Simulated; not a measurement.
**V_O (+2) in a 48-atom cell of Li2O (Fm-3m)**

Aim: the structure, spin and electronic states of V_O in Li2O (Fm-3m) with charge +2. The model is a cell of 48 host atoms with 1 O taken out.

Main program and level: unnamed code; plane-wave PAW DFT, PBE; relaxation of a defect supercell at fixed charge in a uniform background.

### Step 1. The starting structure

The cell holds 47 atoms: 32 Li and 15 O. Cell: a = 8.012 Å, b = 8.012 Å, c = 8.012 Å, α = 109.5°, β = 109.5°, γ = 109.5°. It derives from Li2O (space group Fm-3m). Nearest the centre at fractional (0.500, 0.250, 0.250): Li25 at 2.00 Å, Li31 at 2.00 Å, Li22 at 2.00 Å, Li26 at 2.00 Å, Li5 at 2.00 Å, Li14 at 2.00 Å, Li11 at 2.00 Å, Li10 at 2.00 Å. The cell carries charge +2.

Screening for the image-charge correction: ε∞ = 2.94, ε0 = 7.44, from a response run on this crystal (DFPT, PBEsol) at that run's own cell.

The cell's shortest repeat is 8.0 Å.

### Step 2. Relaxation, PBE

Random displacements of about 0.05 Å break the site symmetry at the start, so that the relaxation can reach a distorted minimum if there is one. Forces are taken at the zone centre alone. The cell holds 2 electrons fewer than the neutral one, with a uniform background that keeps it neutral on the whole.

A first try with fixed occupations did not converge (100 cycles in all, 7.8 s). This run has a Fermi–Dirac width of 0.01 eV.

Input file qp2.relax_smeared/input.yaml:

```yaml
crystal:
  lattice:
    - [-4.62568271, 4.62568271, 4.62568271]
    - [4.62568271, -4.62568271, 4.62568271]
    - [4.62568271, 4.62568271, -4.62568271]
  atoms:
    - { symbol: Li, position: [0.0, 0.0, 0.25] }
    - { symbol: Li, position: [0.0, 0.25, 0.0] }
    - { symbol: Li, position: [0.0, 0.5, 0.75] }
    - { symbol: Li, position: [0.0, 0.75, 0.5] }
    - { symbol: Li, position: [0.25, 0.0, 0.0] }
    - { symbol: Li, position: [0.25, 0.25, 0.75] }
    - { symbol: Li, position: [0.25, 0.5, 0.5] }
    - { symbol: Li, position: [0.25, 0.75, 0.25] }
    - { symbol: Li, position: [0.5, 0.0, 0.75] }
    - { symbol: Li, position: [0.5, 0.25, 0.5] }
    - { symbol: Li, position: [0.5, 0.5, 0.25] }
    - { symbol: Li, position: [0.5, 0.75, 0.0] }
    - { symbol: Li, position: [0.75, 0.0, 0.5] }
    - { symbol: Li, position: [0.75, 0.25, 0.25] }
    - { symbol: Li, position: [0.75, 0.5, 0.0] }
    - { symbol: Li, position: [0.75, 0.75, 0.75] }
    - { symbol: Li, position: [0.0, 0.0, 0.75] }
    - { symbol: Li, position: [0.0, 0.25, 0.5] }
    - { symbol: Li, position: [0.0, 0.5, 0.25] }
    - { symbol: Li, position: [0.0, 0.75, 0.0] }
    - { symbol: Li, position: [0.25, 0.0, 0.5] }
    - { symbol: Li, position: [0.25, 0.25, 0.25] }
    - { symbol: Li, position: [0.25, 0.5, 0.0] }
    - { symbol: Li, position: [0.25, 0.75, 0.75] }
    - { symbol: Li, position: [0.5, 0.0, 0.25] }
    - { symbol: Li, position: [0.5, 0.25, 0.0] }
    - { symbol: Li, position: [0.5, 0.5, 0.75] }
    - { symbol: Li, position: [0.5, 0.75, 0.5] }
    - { symbol: Li, position: [0.75, 0.0, 0.0] }
    - { symbol: Li, position: [0.75, 0.25, 0.75] }
    - { symbol: Li, position: [0.75, 0.5, 0.5] }
    - { symbol: Li, position: [0.75, 0.75, 0.25] }
    - { symbol: O, position: [0.0, 0.0, 0.0] }
    - { symbol: O, position: [0.0, 0.25, 0.75] }
    - { symbol: O, position: [0.0, 0.5, 0.5] }
    - { symbol: O, position: [0.0, 0.75, 0.25] }
    - { symbol: O, position: [0.25, 0.0, 0.75] }
    - { symbol: O, position: [0.25, 0.25, 0.5] }
    - { symbol: O, position: [0.25, 0.5, 0.25] }
    - { symbol: O, position: [0.25, 0.75, 0.0] }
    - { symbol: O, position: [0.5, 0.0, 0.5] }
    - { symbol: O, position: [0.5, 0.25, 0.25] }
    - { symbol: O, position: [0.5, 0.5, 0.0] }
    - { symbol: O, position: [0.5, 0.75, 0.75] }
    - { symbol: O, position: [0.75, 0.0, 0.25] }
    - { symbol: O, position: [0.75, 0.25, 0.0] }
    - { symbol: O, position: [0.75, 0.5, 0.75] }
    - { symbol: O, position: [0.75, 0.75, 0.5] }
  supercell: [1, 1, 1]
  defects: [{ vacancy: 41 }]
total_charge: 2
basis:
  ecutwfc: 420
  xc_grid: 2
hamiltonian:
  xc: pbe
  pseudopotentials: { kind: paw, paw: { folder: soft_1 } }
kpoints:
  mp_grid: { grid: [1, 1, 1] }
scf:
  occupations: { method: fermi_dirac, width: 0.01 }
  max_iter: 100
output:
  forces: true
  charged_corrections:
    epsilon: 2.94
    static_epsilon: 7.44
    defect_position: [0.5, 0.25, 0.25]
relax:
  f_tol: 0.02
  max_steps: 60
  random_displacement: { amplitude: 0.05, seed: 653 }
checkpoint:
  write: "../qp2.relax_smeared.run"
  compress: false
  write_wavefunctions: true
  write_every: 100000
```

Started as:

```
$ dft run input.yaml --threads 4 --pin off --max-ram 17899MiB --backend cpu --events-out ev --progress --plain --runs-dir out
```

Numbers of over 12 decimals in the logs are rounded to 6 here.

The log of the run:

```text
[... repeated set-up lines and file paths are left out, and long positions are rounded to six places ...]
Engine: dft, aarch64-unknown-linux-gnu
Pseudopotentials: kind: paw
Pseudopotential: Li, paw, valence charge 3, recommended cutoff 420 eV (normal), soft_1/Li.paw
Pseudopotential: O, paw, valence charge 6, recommended cutoff 420 eV (normal), soft_1/O.paw
Functional definition: PBE
  parameter kappa = 0.804
  parameter beta = 0.066725
  exchange = pbe_x(kappa = kappa, mu = beta*pi^2/3)
  correlation = pbe_c(beta = beta)
Crystal: 47 atoms, lattice volume = 395.902 Å³
Basis set: ecut = 420 eV, 7803 PW (Γ), exchange–correlation on 108×108×108 points (8 copies of the dense FFT grid, shifted against one another)
Bands: 139, of which v1, the nominal top of the filled ones, is band 92 counted from 1 (91 counted from 0)
Symmetry: 1 space group operations
k-points: 1
Non-local potential: Li, projectors of the file, l = 0: 3, l = 1: 2, l = 2: 1
Non-local potential: O, projectors of the file, l = 0: 2, l = 1: 2, l = 2: 1
PAW form: soft (Blöchl's): semilocal exchange-correlation on the pseudo side does not see the compensation charge
PAW one-centre angular grid: Li, 110 points (default); XC on 96 Gauss nodes
PAW one-centre angular grid: O, 110 points (default); XC on 64 Gauss nodes
Initial density: superposition of atomic densities (chi_scale 0.1, normalization cell, long waves kept (reshape's long-wave potential 0.35 eV rms))
Initial wavefunctions: pseudopotential atomic-orbital guess
Functional: x = pbe(κ = 0.804, μ = 0.219515), c = pbe(β = 0.066725)
SCF iter   1: F=—  HF=-15114.025832 eV  |F-HF|=—  |Δ(HF+E_count)|=         —  Δρ=5.78e-2  dr2=1.36e1  ethr=3.10e-3  ⟨swp⟩=5.0  Hψ=536  notcnv=0  defer=29
preconditioner: auto → Resta (q_TF=auto, 2.401 Å⁻¹)  ε∞=2.9  [insulator: Δε(μ)=1.566 eV  Ē_g=14.722 eV  σ=0.010 eV  W_gap=1.00  n_scr=86 (ndim 8)  ℏωp=20.4 eV  f_vac=0.000  D(μ)=0.00/eV (n_scr^D=0)  ε∞_Penn≈2.9]
SCF iter   2: F=—  HF=-15112.658276 eV  |F-HF|=—  |Δ(HF+E_count)|=    1.37e0  Δρ=3.44e-2  dr2=5.27e0  ethr=3.10e-3  ⟨swp⟩=2.0  Hψ=168  notcnv=0  defer=39
SCF iter   3: F=—  HF=-15113.486573 eV  |F-HF|=—  |Δ(HF+E_count)|=   8.28e-1  Δρ=2.74e-2  dr2=8.98e0  ethr=2.86e-3  ⟨swp⟩=3.0  Hψ=153  notcnv=0  defer=39
SCF iter   4: F=—  HF=-15113.163977 eV  |F-HF|=—  |Δ(HF+E_count)|=   3.23e-1  Δρ=2.47e-2  dr2=7.74e0  ethr=2.86e-3  ⟨swp⟩=1.0  Hψ=160  notcnv=0  defer=39
SCF iter   5: F=—  HF=-15112.758041 eV  |F-HF|=—  |Δ(HF+E_count)|=   4.06e-1  Δρ=5.62e-3  dr2=1.03e-1  ethr=2.86e-3  ⟨swp⟩=1.0  Hψ=100  notcnv=0  defer=39
SCF iter   6: F=—  HF=-15112.757867 eV  |F-HF|=—  |Δ(HF+E_count)|=   1.73e-4  Δρ=3.95e-3  dr2=1.94e-1  ethr=5.61e-5  ⟨swp⟩=2.0  Hψ=167  notcnv=0  defer=39
SCF iter   7: F=—  HF=-15112.746453 eV  |F-HF|=—  |Δ(HF+E_count)|=   1.14e-2  Δρ=1.85e-3  dr2=3.37e-2  ethr=5.61e-5  ⟨swp⟩=2.0  Hψ=107  notcnv=0  defer=39
SCF iter   8: F=—  HF=-15112.744465 eV  |F-HF|=—  |Δ(HF+E_count)|=   1.99e-3  Δρ=6.75e-4  dr2=1.14e-3  ethr=1.83e-5  ⟨swp⟩=2.0  Hψ=107  notcnv=0  defer=39
SCF iter   9: F=—  HF=-15112.744435 eV  |F-HF|=—  |Δ(HF+E_count)|=   2.98e-5  Δρ=4.82e-4  dr2=3.02e-3  ethr=6.18e-7  ⟨swp⟩=2.0  Hψ=146  notcnv=0  defer=39
SCF iter  10: F=—  HF=-15112.744471 eV  |F-HF|=—  |Δ(HF+E_count)|=   3.52e-5  Δρ=5.31e-4  dr2=4.25e-3  ethr=6.18e-7  ⟨swp⟩=1.0  Hψ=100  notcnv=0  defer=39
SCF iter  11: F=—  HF=-15112.744407 eV  |F-HF|=—  |Δ(HF+E_count)|=   6.35e-5  Δρ=3.03e-4  dr2=1.16e-3  ethr=6.18e-7  ⟨swp⟩=1.0  Hψ=100  notcnv=0  defer=39
SCF iter  12: F=—  HF=-15112.744404 eV  |F-HF|=—  |Δ(HF+E_count)|=   3.33e-6  Δρ=2.87e-4  dr2=1.13e-3  ethr=6.18e-7  ⟨swp⟩=1.0  Hψ=100  notcnv=0  defer=39
SCF iter  13: F=—  HF=-15112.744381 eV  |F-HF|=—  |Δ(HF+E_count)|=   2.27e-5  Δρ=7.27e-5  dr2=7.32e-5  ethr=6.14e-7  ⟨swp⟩=1.0  Hψ=100  notcnv=0  defer=39
SCF iter  14: F=-15112.744378 eV  HF=-15112.744380 eV  |F-HF|=1.59e-6  |Δ(HF+E_count)|=   1.41e-6  Δρ=1.31e-5  dr2=2.37e-6  ethr=5.43e-9  ⟨swp⟩=2.0  Hψ=286  notcnv=0
SCF 1 converged in 14 iterations: F = -15112.744378 eV  dr2 = 2.37e-6
  greatest PAW one-centre occupation: 1.000 electrons in one spin orbital (limit 2), on the Li atom at site 29 (counted from 0), in its partial waves of l = 0
relax step   1: F+E_penalty+E_count = -15112.74437813 eV  Δ(F+E_penalty+E_count) = +0.000e0 eV  max|allowed force component| = 1.454e0 eV/Å  Δτ_max = 0.0000 Å  (14 SCF iters, dr2 threshold 1.00e-5 eV, accepted)
[... the SCF cycles and remarks between the steps are left out from here to the last step ...]
relax step   2: F+E_penalty+E_count = -15115.28828852 eV  Δ(F+E_penalty+E_count) = -2.544e0 eV  max|allowed force component| = 7.648e-1 eV/Å  Δτ_max = 0.1914 Å  (6 SCF iters, dr2 threshold 1.00e-4 eV, accepted)
relax step   3: F+E_penalty+E_count = -15116.07200949 eV  Δ(F+E_penalty+E_count) = -7.837e-1 eV  max|allowed force component| = 1.683e-1 eV/Å  Δτ_max = 0.2000 Å  (6 SCF iters, dr2 threshold 3.66e-5 eV, accepted)
relax step   4: F+E_penalty+E_count = -15116.11348455 eV  Δ(F+E_penalty+E_count) = -4.148e-2 eV  max|allowed force component| = 1.623e-2 eV/Å  Δτ_max = 0.0497 Å  (6 SCF iters, dr2 threshold 1.77e-6 eV, accepted)
iter 1 solved again at ethr=9.51e-10 eV; its pass at ethr=3.10e-3 eV (dr2=1.75e-6 eV) is discarded
SCF iter   1: F=—  HF=-15116.113478 eV  |F-HF|=—  |Δ(HF+E_count)|=         —  Δρ=1.85e-5  dr2=1.75e-6  ethr=9.51e-10  ⟨swp⟩=1.0  Hψ=383  notcnv=0  defer=43
SCF iter   2: F=—  HF=-15116.113483 eV  |F-HF|=—  |Δ(HF+E_count)|=   4.63e-6  Δρ=1.09e-5  dr2=9.54e-7  ethr=9.51e-10  ⟨swp⟩=2.0  Hψ=129  notcnv=0  defer=43
SCF iter   3: F=—  HF=-15116.113485 eV  |F-HF|=—  |Δ(HF+E_count)|=   2.89e-6  Δρ=1.10e-5  dr2=4.42e-7  ethr=5.19e-10  ⟨swp⟩=2.0  Hψ=153  notcnv=0  defer=43
SCF iter   4: F=-15116.113486 eV  HF=-15116.113486 eV  |F-HF|=1.96e-8  |Δ(HF+E_count)|=   4.06e-7  Δρ=2.47e-6  dr2=1.69e-8  ethr=5.43e-11  ⟨swp⟩=2.0  Hψ=390  notcnv=0
SCF 5 converged in 4 iterations: F = -15116.113486 eV  dr2 = 1.69e-8
relax step   5: F+E_penalty+E_count = -15116.11348587 eV  Δ(F+E_penalty+E_count) = -1.316e-6 eV  max|allowed force component| = 1.644e-2 eV/Å  Δτ_max = 0.0000 Å  (4 SCF iters, accepted)
NSCF: frozen V_eff on 1 k-points
the band table was solved once a step of the walk had ended and its energy, with any forces and stress, was formed, with the checks that follow a solve (708 applications of the Hamiltonian). They found nothing against the state; [...]
SCF converged after 4 iterations
Free energy (F): -15116.113486 eV
Harris-Foulkes:  -15116.113486 eV  (|F-HF|=1.96e-8)
Internal energy: -15116.113486 eV  (E = F + TS)
E sigma→0 (E₀):  -15116.113486 eV
Fermi energy:    4.090723 eV
--- Per-component energies (eV) ---
  E_band       = -2789.649900
  E_kinetic    = 3095.664230
  E_local      = -9650.687892  (includes V_loc(G=0)·N_el)
  E_nonlocal   = 166.942686
  E_hartree    = 3287.969977
  E_xc         = -1379.686121
  E_vxc        = -1765.542067  (∫ρ·V_xc dr)
  E_paw        = -3213.537703  (= ΣΔE_a)
  E_vpaw       = -1211.983363  (= ΣTr[D̂ρ^β])
  E_aug_tail   = 0.020488  (compensation charges beyond the density's cutoff)
  E_ewald      = -7422.799151
  E_smearing   = -0.000000  (= −TS)
  E_closure    = 0.000000  (closes the sum)
  E_deformation_potential = 33.928679  (in the stress; not in F)
  Σ components = -15116.113486   (vs F -15116.113486, Δ=0.00e0)
--- Forces (eV/Å), atoms counted from 1 ---
  atom   1  Li     0.00520646    -0.00007772     0.00462248
  atom   2  Li     0.00284577     0.00376323    -0.00110202
  [... 2 atoms left out ...]
  atom   5  Li     0.00979914     0.00983124     0.01059047
  [... 4 atoms left out ...]
  atom  10  Li    -0.01093637    -0.01000536     0.01057748
  atom  11  Li    -0.01099748     0.00897745    -0.01192303
  [... 2 atoms left out ...]
  atom  14  Li     0.00929678    -0.01019807    -0.00863228
  [... 7 atoms left out ...]
  atom  22  Li    -0.01643621     0.01142288     0.01055948
  [... 2 atoms left out ...]
  atom  25  Li     0.01309252    -0.00712481     0.01010987
  atom  26  Li     0.01234155     0.00786407    -0.01249161
  [... 4 atoms left out ...]
  atom  31  Li    -0.01100971    -0.01141731    -0.01071369
  [... 9 atoms left out ...]
  atom  41  O     -0.00144825     0.01081267    -0.00789298
  [... 2 atoms left out ...]
  atom  44  O     -0.01311283     0.00968680    -0.00109746
  [... 3 atoms left out ...]
  max |Σ_I F_I| component: 3.18e-5 eV/Å
--- Charged-cell corrections in eV (Makov–Payne, q = +2.000 e, ε = 7.440) ---
  F (periodic)     = -15116.113486  (uncorrected; the corrections below are reported, never added to it)
  E_corr1          = +1.522695  (monopole, q²α_M/2εL)
  F Makov-Payne    = -15114.590791  (F + E_corr1; no measured alignment; for a localised charge, not one spread in a band: unchecked)
  no potential alignment in this run, which stands beside a crystal: run the host's input off dft write-host-input, and read the two finished runs by dft place-levels (neither reads a slab, a wire or a sheet, whose cell leaves a vacuum)
--- Band table (eV) ---
  k-point 0: bands = ["-40.2913", "-40.2593", "-40.2588", "-40.2584", [... 131 left out ...] "16.1008", "16.1014", "16.1026", "16.1074"]
--- Relaxed structure (5 steps of the walk, 5 accepted, 0 SCFs on fresh bases) ---
  F+E_penalty+E_count = -15116.11348587 eV   max|allowed force component| = 1.644e-2 eV/Å
  atoms:
    - { symbol: Li, position: [-0.004027, -0.007561, 0.248707] }
    - { symbol: Li, position: [-0.003932, 0.248440, -0.006968] }
    [... 2 atoms left out ...]
    - { symbol: Li, position: [0.209833, -0.040250, -0.039761] }
    [... 4 atoms left out ...]
    - { symbol: Li, position: [0.498816, 0.248631, 0.538103] }
    - { symbol: Li, position: [0.498830, 0.537762, 0.249148] }
    [... 2 atoms left out ...]
    - { symbol: Li, position: [0.787964, 0.248710, 0.249278] }
    [... 7 atoms left out ...]
    - { symbol: Li, position: [0.209460, 0.248868, 0.249313] }
    [... 2 atoms left out ...]
    - { symbol: Li, position: [0.498771, -0.040643, 0.249000] }
    - { symbol: Li, position: [0.499009, 0.248700, -0.039967] }
    [... 4 atoms left out ...]
    - { symbol: Li, position: [0.788089, 0.537987, 0.538397] }
    [... 9 atoms left out ...]
    - { symbol: O, position: [0.498802, 0.000206, 0.497646] }
    [... 2 atoms left out ...]
    - { symbol: O, position: [0.747365, 0.000213, 0.249200] }
    [... 3 atoms left out ...]
```

Wall time 6.5 s (4 threads of Arm Neoverse V2, shared host); peak memory 0.49 GiB.

The steps of the relaxation:

| step | energy less that of the first step (eV) | largest force component (eV/Å) |
| --- | --- | --- |
| 1 | 0.0000 | 1.4544 |
| 2 | -2.5439 | 0.7648 |
| 3 | -3.3276 | 0.1683 |
| 4 | -3.3691 | 0.0162 |
| 5 | -3.3691 | 0.0164 |

The atoms that moved most (Å, from the sites as typed, ahead of the random displacement, the mean shift of all atoms taken out):

| atom | dx | dy | dz | length |
| --- | --- | --- | --- | --- |
| Li22 | 0.184 | -0.182 | -0.182 | 0.317 |
| Li25 | -0.182 | 0.181 | -0.182 | 0.314 |
| Li31 | 0.182 | 0.181 | 0.182 | 0.314 |
| Li26 | -0.182 | -0.180 | 0.182 | 0.314 |
| Li11 | 0.181 | -0.181 | 0.181 | 0.313 |
| Li14 | -0.180 | 0.181 | 0.180 | 0.313 |
| Li10 | 0.180 | 0.180 | -0.181 | 0.312 |
| Li5 | -0.180 | -0.180 | -0.181 | 0.312 |

The largest force component ends at 0.0164 eV/Å, within the tolerance of 0.02 eV/Å. The energy fell by 3.37 eV, counted from the randomly displaced start.

Neighbours of the ideal centre at the end:

| atom | distance (Å) |
| --- | --- |
| Li31 | 2.309 |
| Li11 | 2.311 |
| Li14 | 2.313 |
| Li10 | 2.315 |
| Li26 | 2.317 |
| Li25 | 2.323 |
| Li22 | 2.323 |
| Li5 | 2.324 |

### Step 3. A series in grids and precision

Input file qp2.x1r4auto/input.yaml:

```yaml
crystal:
  checkpoint: "../qp2.relax_smeared.run"
  host: checkpoint
total_charge: 2
basis:
  ecutwfc: 420
  xc_grid: 1
  ecutrho_ratio: 4
  precision: auto
hamiltonian:
  xc: pbe
  pseudopotentials: { kind: paw, paw: { folder: soft_1 } }
kpoints:
  mp_grid: { grid: [1, 1, 1] }
scf:
  occupations: { method: fermi_dirac, width: 0.01 }
  max_iter: 100
output:
  forces: true
  charged_corrections:
    epsilon: 2.94
    static_epsilon: 7.44
    defect_position: [0.5, 0.25, 0.25]
  eigenvalues: true
checkpoint:
  write: "../qp2.x1r4auto.run"
  compress: false
  write_wavefunctions: false
  write_every: 100000
```

Single points on the same structure, on Arm Neoverse V2, shared host:

| setting | threads | energy less the last (eV) | largest force (eV/Å) | SCF cycles | time | peak memory (GiB) |
| --- | --- | --- | --- | --- | --- | --- |
| xc_grid 1 ecutrho_ratio 4 precision auto | 4 | -0.0010 | 0.016 | 9 | 1.7 s | 0.44 |
| xc_grid 2 ecutrho_ratio 4 precision auto | 4 | -0.0011 | 0.016 | 9 | 1.9 s | 0.48 |
| xc_grid 3 ecutrho_ratio 4 precision auto | 4 | -0.0012 | 0.016 | 9 | 2.4 s | 0.57 |
| xc_grid 2 ecutrho_ratio 6 precision auto | 4 | -0.0011 | 0.016 | 9 | 2.2 s | 0.62 |
| xc_grid 2 ecutrho_ratio 9 precision auto | 4 | -0.0012 | 0.016 | 9 | 2.7 s | 0.77 |
| xc_grid 2 ecutrho_ratio 4 precision f64 | 4 | -0.0011 | 0.016 | 9 | 2.3 s | 0.45 |
| xc_grid 1 ecutrho_ratio 3 precision auto | 4 | 0.0000 | 0.016 | 9 | 2 s | 0.42 |

### Step 4. What came out

```yaml
charge: +2
total_moment: none, the run has no spin polarisation
energy_gained_in_the_first_finished_relaxation_of_this_state_as_set_up: 3.37 eV, from the randomly displaced start
largest_displacement_from_the_ideal_sites: 0.32 Å
atoms_nearest_to_the_centre: Li 2.31, Li 2.31, Li 2.31, Li 2.32, Li 2.32, Li 2.32, Li 2.32, Li 2.32 Å
```

At charge +2 the cell relaxes by 3.37 eV from its start (a figure that depends in part on that start) in its first finished relaxation; after the last one (PBE) atoms stand up to 0.32 Å from the ideal sites. The energy fell by 3.369 eV from the randomly displaced start; against the sites as typed, Li22 ends farthest off, by 0.32 Å, once the mean shift is taken out. Fixed occupations did not converge here, and a width of 0.01 eV did. The character of the states at the filling edge was not obtained, because no run with that analysis finished for this charge. Keep in mind: sampling at the zone centre alone can move energies of charged and open-shell states by tenths of an eV or more in cells of this size; the images are only 8.0 Å apart; PBE makes the gap too small and tends to spread out bound carriers.

[Logs are printed without paths, hosts, clocks, repeated set-up lines and the standing remarks that a program may print on its own settings, such as how far it seeks lower states.]

[Hosts, paths, dates, database ids (printed as entryN), source tags and the programs' standing remarks are cut or masked in the printed files.]

[A defect's name tells the site on which it was built; relaxed atoms can leave that site.]

[For some hosts the program warned that the k-mesh of the response run may be too coarse for force constants and the static dielectric constant; such warnings are not shown here.]
